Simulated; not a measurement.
**The energy per atom of Te2W (Pmn2_1)**

Symmetry: Pmn2_1, No. 31, orthorhombic system. The conventional cell has a = 3.451 Å, b = 6.250 Å, c = 14.312 Å, α = 90.00°, β = 90.00°, γ = 90.00°. Nearest to Te lie 3 W at 2.80 to 2.81 Å. Nearest to Te lie 3 W at 2.70 to 2.72 Å. Nearest to Te lie 3 W at 2.70 to 2.71 Å. Nearest to W lie 6 Te at 2.70 to 2.81 Å and 2 W at 2.82 Å. W has 6 Te at 2.70 to 2.81 Å and 2 W at 2.82 Å nearest. Farther neighbours and most contacts between anions are not listed.

```
Te W
1.0
     3.45081    0.00000    0.00000
     0.00000    6.24977    0.00000
     0.00000    0.00000   14.31152
Te W
8 4
Direct
  0.50000 0.79926 0.90580
  0.00000 0.20074 0.40580
  0.50000 0.69416 0.36170
  0.00000 0.30584 0.86170
  0.00000 0.85023 0.65345
  0.50000 0.14977 0.15345
  0.00000 0.65553 0.10921
  0.50000 0.34447 0.60921
  0.50000 0.95051 0.51502
  0.00000 0.04949 0.01502
  0.50000 0.40526 0.00012
  0.00000 0.59474 0.50012
```

```
method                                                    : plane-wave PAW DFT, PBEsol; relaxation of a reference phase for chemical potentials; PAW set soft_1
program                                                   : unnamed code
settings                                                  : cutoff 420 eV, 11×6×3 k-mesh, smearing width 0.05 eV, PAW set soft 1
cost                                                      : 1 run, 9 min in all on 4 threads of Arm Neoverse N1, shared host (the runs of this entry)
formation energy from Te (trigonal tellurium) and W (bcc) : -0.107 eV/atom
volume per atom, start and end                            : 27.73 and 25.72 Å³
cell vectors at the end, lengths                          : 3.451, 6.250, 14.312 Å
```

The cell shrank by 7.2 % in volume. From the first step to the last the energy fell by 0.137 eV, across changes of basis, and the largest move was 0.12 Å (Te5 and 1 other atom alike).

[Logs are printed without paths, hosts, clocks, repeated set-up lines and the standing remarks that a program may print on its own settings, such as how far it seeks lower states.]

[Hosts, paths, dates, database ids (printed as entryN), source tags and the programs' standing remarks are cut or masked in the printed files.]
